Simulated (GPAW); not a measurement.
Entries from a set of simulations; values are calculated unless marked as measured.

**Near-edge structure at the Li K edge of K2LiAlF6 (Fm-3m)**

Symmetry: Fm-3m, No. 225, cubic system. Conventional cell: a = 7.842 Å, b = 7.842 Å, c = 7.842 Å, α = 90.00°, β = 90.00°, γ = 90.00°. K has 12 F at 2.78 Å nearest. Al has 6 F at 1.81 Å nearest. Nearest to F lie 1 Al at 1.81 Å and 1 Li at 2.11 Å and 4 K at 2.78 Å. Nearest to Li lie 6 F at 2.11 Å. Farther neighbours and most contacts between anions are not listed.

```
K Al F Li
1.0
     0.00000    3.92100    3.92100
     3.92100    0.00000    3.92100
     3.92100    3.92100    0.00000
K Al F Li
2 1 6 1
Direct
  0.75000 0.75000 0.75000
  0.25000 0.25000 0.25000
  0.00000 0.00000 0.00000
  0.76890 0.76890 0.23110
  0.23110 0.23110 0.76890
  0.76890 0.23110 0.76890
  0.23110 0.76890 0.76890
  0.23110 0.76890 0.23110
  0.76890 0.23110 0.23110
  0.50000 0.50000 0.50000
```

| Property | Result |
| --- | --- |
| method | X-ray absorption from dipole matrix elements to empty bands, plane-wave PAW LDA (and 1 further level or step) |
| program | GPAW 26.7.0 |
| settings of one run | absorber element Li, edge K, core hole FCH, cutoff 500 eV, 4×4×4 k-mesh, smearing width 0.02 eV, charge keyword 0 e, hole distance 5.545 Å, k mesh spectrum 5×5×5, empty bands 75, core width tabulated 0.036 eV |
| cost | 5 runs, 1.9 min in all on 4 MPI ranks of Arm Neoverse V2, shared host (the runs of this entry) |
| notes | The holes are only 5.5 Å apart, so the shape is probably not converged with cell size; no larger cell was run here. The mesh is coarse (0.28 Å⁻¹ between points), so small maxima may be mesh ripples. The structure is a published determination, not relaxed. |
| absorber and edge | Li K, atom 10 of the ground-state input (counted from 1) |
| surroundings | 6 F at 2.11 Å (octahedral, site symmetry m-3m) |
| highest intensity below 16 eV | 2.8 eV above the zero, height 8.25 |
| photon energy of the zero, with the added terms | 56.7 eV (raw 60.0 eV; LDA puts this hole about 1 eV below PBE, itself good to a few eV) |

The Li K edge of atom 10, with 6 F at 2.11 Å (octahedral, site symmetry m-3m), has its highest intensity of the first 16 eV at 2.8 eV above the zero, near 59 eV in photon energy (LDA puts this hole about 1 eV below PBE, itself good to a few eV), 8.2 times the mean level of the first 20 eV (Gaussian full width 0.9 eV up to 4 eV, rising linearly to 3.5 eV at 25 eV). With each curve scaled to its own mean, the area from −2 to 6 eV with the hole is 12.0 against 3.2, and the centre of weight from −1 to 20 eV moves by -3.7 eV: the hole pulls the absorber's empty states down.

[Logs are printed without paths, hosts, clocks, repeated set-up lines and the standing remarks that a program may print on its own settings, such as how far it seeks lower states.]

[Hosts, paths, dates, database ids (printed as entryN), source tags and the programs' standing remarks are cut or masked in the printed files.]

[Lists of maxima count a maximum above −3 eV only where it reaches 4 % of the highest in the window and stands out from its surroundings by 2 % of it (1.5 % where it reaches 55 %); shoulders and weaker maxima are passed over, and of the rest the first, up to two pre-edge ones and the few strongest are named.]
